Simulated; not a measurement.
# BP (F-43m): H_i (antibonding, by P), q = −1

Wanted: the geometry of H_i (antibonding, by P) at charge −1 in BP (F-43m), and the states that it brings. We take a cell of 54 host atoms with 1 H put in.

Main program and level: unnamed code; plane-wave PAW DFT, PBE; relaxation and single points of a defect supercell at fixed charge in a uniform background.

### 1. The starting structure

The cell holds 55 atoms: 27 B, 27 P and 1 H. Cell: a = 9.648 Å, b = 9.648 Å, c = 9.648 Å, α = 60.0°, β = 60.0°, γ = 60.0°. It derives from BP (space group F-43m). Nearest the centre at fractional (0.189, 0.523, 0.523): H55 at 0.00 Å, P10 at 1.44 Å, B17 at 2.01 Å, B29 at 2.01 Å, B33 at 2.01 Å, P46 at 2.21 Å, P8 at 2.21 Å, P4 at 2.21 Å. The cell carries charge −1.

The host's dielectric constants go in as inputs: 9.31 for the electrons alone, 9.42 with the ions, computed on the host (DFPT, PBEsol, on the r2SCAN cell), and a cell off the functional's own equilibrium shifts the ionic part.

The cell's shortest repeat is 9.6 Å.

### 2. Relaxation, PBE

Each atom starts 0.05 Å or so off its site in a random direction: a symmetric start keeps its symmetry, and would miss off-centre moves and Jahn–Teller distortions. Forces are taken at the zone centre alone. The cell holds 1 electron more than the neutral one, with a uniform background that keeps it neutral on the whole.

Input file qm1.relax_smeared/input.yaml:

```yaml
crystal:
  lattice:
    - [0.0, 6.82214757, 6.82214757]
    - [6.82214757, 0.0, 6.82214757]
    - [6.82214757, 6.82214757, 0.0]
  atoms:
    - { symbol: B, position: [0.0, 0.0, 0.0] }
    - { symbol: P, position: [0.25, 0.25, 0.25] }
    - { symbol: B, position: [0.0, 0.0, 0.33333333] }
    - { symbol: P, position: [0.25, 0.25, 0.58333333] }
    - { symbol: B, position: [0.0, 0.0, 0.66666667] }
    - { symbol: P, position: [0.25, 0.25, 0.91666667] }
    - { symbol: B, position: [0.0, 0.33333333, 0.0] }
    - { symbol: P, position: [0.25, 0.58333333, 0.25] }
    - { symbol: B, position: [0.0, 0.33333333, 0.33333333] }
    - { symbol: P, position: [0.25, 0.58333333, 0.58333333] }
    - { symbol: B, position: [0.0, 0.33333333, 0.66666667] }
    - { symbol: P, position: [0.25, 0.58333333, 0.91666667] }
    - { symbol: B, position: [0.0, 0.66666667, 0.0] }
    - { symbol: P, position: [0.25, 0.91666667, 0.25] }
    - { symbol: B, position: [0.0, 0.66666667, 0.33333333] }
    - { symbol: P, position: [0.25, 0.91666667, 0.58333333] }
    - { symbol: B, position: [0.0, 0.66666667, 0.66666667] }
    - { symbol: P, position: [0.25, 0.91666667, 0.91666667] }
    - { symbol: B, position: [0.33333333, 0.0, 0.0] }
    - { symbol: P, position: [0.58333333, 0.25, 0.25] }
    - { symbol: B, position: [0.33333333, 0.0, 0.33333333] }
    - { symbol: P, position: [0.58333333, 0.25, 0.58333333] }
    - { symbol: B, position: [0.33333333, 0.0, 0.66666667] }
    - { symbol: P, position: [0.58333333, 0.25, 0.91666667] }
    - { symbol: B, position: [0.33333333, 0.33333333, 0.0] }
    - { symbol: P, position: [0.58333333, 0.58333333, 0.25] }
    - { symbol: B, position: [0.33333333, 0.33333333, 0.33333333] }
    - { symbol: P, position: [0.58333333, 0.58333333, 0.58333333] }
    - { symbol: B, position: [0.33333333, 0.33333333, 0.66666667] }
    - { symbol: P, position: [0.58333333, 0.58333333, 0.91666667] }
    - { symbol: B, position: [0.33333333, 0.66666667, 0.0] }
    - { symbol: P, position: [0.58333333, 0.91666667, 0.25] }
    - { symbol: B, position: [0.33333333, 0.66666667, 0.33333333] }
    - { symbol: P, position: [0.58333333, 0.91666667, 0.58333333] }
    - { symbol: B, position: [0.33333333, 0.66666667, 0.66666667] }
    - { symbol: P, position: [0.58333333, 0.91666667, 0.91666667] }
    - { symbol: B, position: [0.66666667, 0.0, 0.0] }
    - { symbol: P, position: [0.91666667, 0.25, 0.25] }
    - { symbol: B, position: [0.66666667, 0.0, 0.33333333] }
    - { symbol: P, position: [0.91666667, 0.25, 0.58333333] }
    - { symbol: B, position: [0.66666667, 0.0, 0.66666667] }
    - { symbol: P, position: [0.91666667, 0.25, 0.91666667] }
    - { symbol: B, position: [0.66666667, 0.33333333, 0.0] }
    - { symbol: P, position: [0.91666667, 0.58333333, 0.25] }
    - { symbol: B, position: [0.66666667, 0.33333333, 0.33333333] }
    - { symbol: P, position: [0.91666667, 0.58333333, 0.58333333] }
    - { symbol: B, position: [0.66666667, 0.33333333, 0.66666667] }
    - { symbol: P, position: [0.91666667, 0.58333333, 0.91666667] }
    - { symbol: B, position: [0.66666667, 0.66666667, 0.0] }
    - { symbol: P, position: [0.91666667, 0.91666667, 0.25] }
    - { symbol: B, position: [0.66666667, 0.66666667, 0.33333333] }
    - { symbol: P, position: [0.91666667, 0.91666667, 0.58333333] }
    - { symbol: B, position: [0.66666667, 0.66666667, 0.66666667] }
    - { symbol: P, position: [0.91666667, 0.91666667, 0.91666667] }
    - { symbol: H, position: [0.189277, 0.522611, 0.522611] }
  host:
    repeats: [3, 3, 3]
    atoms:
      - { symbol: B, position: [0.0, 0.0, 0.0] }
      - { symbol: P, position: [0.75, 0.75, 0.75] }
total_charge: -1
basis:
  ecutwfc: 420
  xc_grid: 2
hamiltonian:
  xc: pbe
  pseudopotentials: { kind: paw, paw: { folder: soft_1 } }
kpoints:
  mp_grid: { grid: [1, 1, 1] }
scf:
  occupations: { method: fermi_dirac, width: 0.01 }
  max_iter: 80
output:
  forces: true
  charged_corrections:
    epsilon: 9.31
    static_epsilon: 9.42
    defect_position: [0.189277, 0.522611, 0.522611]
relax:
  f_tol: 0.01
  max_steps: 80
  random_displacement: { amplitude: 0.05, seed: 8336 }
checkpoint:
  write: "../qm1.relax_smeared.run"
  compress: false
  write_wavefunctions: true
  write_every: 100000
```

Run with:

```console
$ dft run input.yaml --threads 4 --pin off --max-ram 7536MiB --backend cpu --events-out ev --progress --plain --runs-dir out
```

Numbers of over 12 decimals in the logs are rounded to 6 here.

The program printed:

```text
[... repeated set-up lines and file paths are left out, and long positions are rounded to six places ...]
Engine: dft, aarch64-unknown-linux-gnu
Pseudopotentials: kind: paw
Pseudopotential: B, paw, valence charge 3, recommended cutoff 420 eV (normal), soft_1/B.paw
Pseudopotential: P, paw, valence charge 5, recommended cutoff 420 eV (normal), soft_1/P.paw
Pseudopotential: H, paw, valence charge 1, recommended cutoff 420 eV (normal), soft_1/H.paw
Functional definition: PBE
  parameter kappa = 0.804
  parameter beta = 0.066725
  exchange = pbe_x(kappa = kappa, mu = beta*pi^2/3)
  correlation = pbe_c(beta = beta)
Crystal: 55 atoms, lattice volume = 635.029 Å³
Basis set: ecut = 420 eV, 12339 PW (Γ), exchange–correlation on 144×144×144 points (8 copies of the dense FFT grid, shifted against one another)
Bands: 164, of which v1, the nominal top of the filled ones, is band 109 counted from 1 (108 counted from 0)
Symmetry: 1 space group operations
k-points: 1
Non-local potential: B, projectors of the file, l = 0: 2, l = 1: 2, l = 2: 1
Non-local potential: P, projectors of the file, l = 0: 2, l = 1: 2, l = 2: 1
Non-local potential: H, projectors of the file, l = 0: 2, l = 1: 1
PAW form: soft (Blöchl's): semilocal exchange-correlation on the pseudo side does not see the compensation charge
PAW one-centre angular grid: B, 110 points (default); XC on 64 Gauss nodes
PAW one-centre angular grid: P, 110 points (default); XC on 64 Gauss nodes
PAW one-centre angular grid: H, 110 points (default); XC on 64 Gauss nodes
Initial density: superposition of atomic densities (chi_scale 0.1, normalization cell, long waves kept (reshape's long-wave potential 0.01 eV rms))
Initial wavefunctions: pseudopotential atomic-orbital guess
Functional: x = pbe(κ = 0.804, μ = 0.219515), c = pbe(β = 0.066725)
SCF iter   1: F=—  HF=-24643.252589 eV  |F-HF|=—  |Δ(HF+E_count)|=         —  Δρ=9.75e-2  dr2=6.85e1  ethr=3.10e-3  ⟨swp⟩=7.0  Hψ=823  notcnv=0  defer=5
preconditioner: auto → Resta (q_TF=auto, 2.283 Å⁻¹)  ε∞=5.3  [insulator: Δε(μ)=1.662 eV  Ē_g=10.468 eV  σ=0.010 eV  W_gap=1.00  n_scr=136 (ndim 8)  ℏωp=21.8 eV  f_vac=0.000  D(μ)=0.00/eV (n_scr^D=0)  ε∞_Penn≈5.3]
SCF iter   2: F=—  HF=-24625.263955 eV  |F-HF|=—  |Δ(HF+E_count)|=    1.80e1  Δρ=4.48e-2  dr2=1.28e1  ethr=3.10e-3  ⟨swp⟩=3.0  Hψ=310  notcnv=0  defer=49
SCF iter   3: F=—  HF=-24621.476106 eV  |F-HF|=—  |Δ(HF+E_count)|=    3.79e0  Δρ=1.07e-2  dr2=8.30e-1  ethr=3.10e-3  ⟨swp⟩=2.0  Hψ=203  notcnv=0  defer=49
SCF iter   4: F=—  HF=-24621.443744 eV  |F-HF|=—  |Δ(HF+E_count)|=   3.24e-2  Δρ=2.08e-3  dr2=2.12e-2  ethr=3.81e-4  ⟨swp⟩=3.0  Hψ=230  notcnv=0  defer=49
SCF iter   5: F=—  HF=-24621.472166 eV  |F-HF|=—  |Δ(HF+E_count)|=   2.84e-2  Δρ=4.90e-4  dr2=2.68e-3  ethr=9.73e-6  ⟨swp⟩=3.0  Hψ=236  notcnv=0  defer=49
SCF iter   6: F=—  HF=-24621.473180 eV  |F-HF|=—  |Δ(HF+E_count)|=   1.01e-3  Δρ=8.29e-5  dr2=5.17e-5  ethr=1.23e-6  ⟨swp⟩=2.0  Hψ=265  notcnv=0  defer=49
SCF iter   7: F=—  HF=-24621.473654 eV  |F-HF|=—  |Δ(HF+E_count)|=   4.73e-4  Δρ=2.29e-5  dr2=3.71e-6  ethr=2.37e-8  ⟨swp⟩=2.0  Hψ=224  notcnv=0  defer=49
SCF iter   8: F=-24621.473658 eV  HF=-24621.473658 eV  |F-HF|=3.25e-7  |Δ(HF+E_count)|=   4.31e-6  Δρ=5.89e-6  dr2=2.69e-7  ethr=1.15e-9  ⟨swp⟩=5.0  Hψ=470  notcnv=0
SCF 1 converged in 8 iterations: F = -24621.473658 eV  dr2 = 2.69e-7
  greatest PAW one-centre occupation: 0.757 electrons in one spin orbital (limit 2), on the P atom at site 7 (counted from 0), in its partial waves of l = 0
relax step   1: F+E_penalty+E_count = -24621.47365824 eV  Δ(F+E_penalty+E_count) = +0.000e0 eV  max|allowed force component| = 1.900e0 eV/Å  Δτ_max = 0.0000 Å  (8 SCF iters, dr2 threshold 2.50e-6 eV, accepted)
[... the SCF cycles and remarks between the steps are left out from here to the last step ...]
relax step   2: F+E_penalty+E_count = -24623.11548242 eV  Δ(F+E_penalty+E_count) = -1.642e0 eV  max|allowed force component| = 1.248e0 eV/Å  Δτ_max = 0.1954 Å  (5 SCF iters, dr2 threshold 1.00e-4 eV, accepted)
relax step   3: F+E_penalty+E_count = -24623.60630362 eV  Δ(F+E_penalty+E_count) = -4.908e-1 eV  max|allowed force component| = 6.107e-1 eV/Å  Δτ_max = 0.2000 Å  (4 SCF iters, dr2 threshold 9.74e-5 eV, accepted)
relax step   4: F+E_penalty+E_count = -24623.75515284 eV  Δ(F+E_penalty+E_count) = -1.488e-1 eV  max|allowed force component| = 8.100e-2 eV/Å  Δτ_max = 0.1328 Å  (4 SCF iters, dr2 threshold 8.92e-5 eV, accepted)
relax step   5: F+E_penalty+E_count = -24623.75782164 eV  Δ(F+E_penalty+E_count) = -2.669e-3 eV  max|allowed force component| = 9.349e-3 eV/Å  Δτ_max = 0.0064 Å  (5 SCF iters, dr2 threshold 4.10e-7 eV, accepted)
iter 1 solved again at ethr=1.25e-11 eV; its pass at ethr=3.10e-3 eV (dr2=2.72e-8 eV) is discarded
SCF iter   1: F=—  HF=-24623.757847 eV  |F-HF|=—  |Δ(HF+E_count)|=         —  Δρ=2.00e-6  dr2=2.72e-8  ethr=1.25e-11  ⟨swp⟩=1.0  Hψ=457  notcnv=0  defer=49
SCF iter   2: F=-24623.757822 eV  HF=-24623.757822 eV  |F-HF|=7.77e-9  |Δ(HF+E_count)|=   2.58e-5  Δρ=1.25e-6  dr2=1.05e-8  ethr=1.25e-11  ⟨swp⟩=3.0  Hψ=386  notcnv=0
SCF 6 converged in 2 iterations: F = -24623.757822 eV  dr2 = 1.05e-8
relax step   6: F+E_penalty+E_count = -24623.75782165 eV  Δ(F+E_penalty+E_count) = -4.791e-9 eV  max|allowed force component| = 9.356e-3 eV/Å  Δτ_max = 0.0000 Å  (2 SCF iters, accepted)
NSCF: frozen V_eff on 1 k-points
the band table was solved once a step of the walk had ended and its energy, with any forces and stress, was formed, with the checks that follow a solve (1044 applications of the Hamiltonian). They found nothing against the state; [...]
SCF converged after 2 iterations
Free energy (F): -24623.757822 eV
Harris-Foulkes:  -24623.757822 eV  (|F-HF|=7.77e-9)
Internal energy: -24623.757822 eV  (E = F + TS)
E sigma→0 (E₀):  -24623.757822 eV
Fermi energy:    9.936694 eV
--- Per-component energies (eV) ---
  E_band       = 630.634345
  E_kinetic    = 3342.910044
  E_local      = -1718.391965  (includes V_loc(G=0)·N_el)
  E_nonlocal   = 1066.064649
  E_hartree    = 489.575572
  E_xc         = -2909.585375
  E_vxc        = -2761.897480  (∫ρ·V_xc dr)
  E_paw        = -17181.406777  (= ΣΔE_a)
  E_vpaw       = -277.201361  (= ΣTr[D̂ρ^β])
  E_aug_tail   = -0.000794  (compensation charges beyond the density's cutoff)
  E_ewald      = -7712.923176
  E_smearing   = -0.000000  (= −TS)
  E_closure    = -0.000000  (closes the sum)
  E_deformation_potential = -16.169899  (in the stress; not in F)
  Σ components = -24623.757822   (vs F -24623.757822, Δ=0.00e0)
--- Forces (eV/Å), atoms counted from 1 ---
  atom   1  B      0.00138391    -0.00049299    -0.00164052
  atom   2  P      0.00020431    -0.00036864    -0.00043178
  [... 1 atom left out ...]
  atom   4  P     -0.00518882     0.00687035    -0.00301656
  [... 3 atoms left out ...]
  atom   8  P     -0.00205600    -0.00454952     0.00448450
  [... 1 atom left out ...]
  atom  10  P      0.00567591     0.00935629     0.00586224
  atom  11  B      0.00248499    -0.00281202     0.00171228
  [... 3 atoms left out ...]
  atom  15  B     -0.00053981     0.00091437     0.00145088
  [... 1 atom left out ...]
  atom  17  B     -0.00183847    -0.00280032    -0.00075052
  [... 11 atoms left out ...]
  atom  29  B      0.00249195     0.00156435     0.00062914
  [... 3 atoms left out ...]
  atom  33  B      0.00039776     0.00009880    -0.00234355
  [... 12 atoms left out ...]
  atom  46  P      0.00340943    -0.00402729    -0.00585947
  [... 8 atoms left out ...]
  atom  55  H      0.00106751    -0.00080631     0.00076833
  max |Σ_I F_I| component: 1.15e-5 eV/Å
--- Charged-cell corrections in eV (Makov–Payne, q = -1.000 e, ε = 9.420) ---
  F (periodic)     = -24623.757822  (uncorrected; the corrections below are reported, never added to it)
  E_corr1          = +0.256830  (monopole, q²α_M/2εL)
  F Makov-Payne    = -24623.500991  (F + E_corr1; no measured alignment; for a localised charge, not one spread in a band: unchecked)
  no potential alignment in this run, which stands beside a crystal: run the host's input off dft write-host-input, and read the two finished runs by dft place-levels (neither reads a slab, a wire or a sheet, whose cell leaves a vacuum)
--- Band table (eV) ---
  k-point 0: bands = ["-6.2108", "-4.5364", "-4.2982", "-4.2982", [... 156 left out ...] "16.6084", "17.3951", "17.3951", "17.3952"]
--- Relaxed structure (6 steps of the walk, 6 accepted, 0 SCFs on fresh bases) ---
  F+E_penalty+E_count = -24623.75782165 eV   max|allowed force component| = 9.356e-3 eV/Å
  atoms:
    - { symbol: B, position: [0.000891, 0.000818, 0.000341] }
    - { symbol: P, position: [0.251141, 0.250503, 0.250057] }
    [... 1 atom left out ...]
    - { symbol: P, position: [0.248377, 0.257344, 0.581561] }
    [... 3 atoms left out ...]
    - { symbol: P, position: [0.248392, 0.582035, 0.256885] }
    [... 1 atom left out ...]
    - { symbol: P, position: [0.248372, 0.582047, 0.581525] }
    - { symbol: B, position: [-0.000231, 0.333380, 0.667876] }
    [... 3 atoms left out ...]
    - { symbol: B, position: [-0.000247, 0.668337, 0.332954] }
    [... 1 atom left out ...]
    - { symbol: B, position: [-0.000241, 0.668341, 0.667874] }
    [... 11 atoms left out ...]
    - { symbol: B, position: [0.334667, 0.333415, 0.667823] }
    [... 3 atoms left out ...]
    - { symbol: B, position: [0.334689, 0.668355, 0.332902] }
    [... 12 atoms left out ...]
    - { symbol: P, position: [0.923722, 0.582033, 0.581585] }
    [... 8 atoms left out ...]
    - { symbol: H, position: [0.167234, 0.500833, 0.500416] }
```

Run time: 11 s. Hardware: 4 threads of Arm Neoverse V2, shared host; peak memory 0.73 GiB; 41 s of CPU time.

Step by step:

```csv
step,energy less that of the first step (eV),largest force component (eV/Å)
1,0.0000,1.9001
2,-1.6418,1.2485
3,-2.1326,0.6107
4,-2.2815,0.0810
5,-2.2842,0.0093
6,-2.2842,0.0094
```

The atoms that moved most (Å, from the sites as typed, ahead of the random displacement, the mean shift of all atoms taken out):

| atom | dx | dy | dz | length |
| --- | --- | --- | --- | --- |
| H55 | -0.303 | -0.303 | -0.303 | 0.525 |
| P46 | -0.024 | 0.035 | 0.035 | 0.055 |
| P8 | 0.035 | 0.035 | -0.024 | 0.055 |
| P4 | 0.035 | -0.024 | 0.035 | 0.055 |
| P10 | -0.024 | -0.024 | -0.024 | 0.042 |
| P28 | 0.022 | 0.006 | 0.006 | 0.023 |
| P12 | 0.006 | 0.006 | 0.022 | 0.023 |
| P16 | 0.005 | 0.022 | 0.005 | 0.023 |

The largest force component ends at 0.0094 eV/Å, within the tolerance of 0.01 eV/Å. The energy fell by 2.28 eV, counted from the randomly displaced start.

Neighbours of H55 at the end:

```csv
atom,distance (Å)
P10,1.918
P4,1.918
P46,1.918
P8,1.918
B29,2.284
B27,2.285
B11,2.285
B15,2.285
B17,2.285
B33,2.285
```

[end of part 1 of 2]

[Logs are printed without paths, hosts, clocks, repeated set-up lines and the standing remarks that a program may print on its own settings, such as how far it seeks lower states.]

[Hosts, paths, dates, database ids (printed as entryN), source tags and the programs' standing remarks are cut or masked in the printed files.]

[A defect's name tells the site on which it was built; relaxed atoms can leave that site.]

[For some hosts the program warned that the k-mesh of the response run may be too coarse for force constants and the static dielectric constant; such warnings are not shown here.]
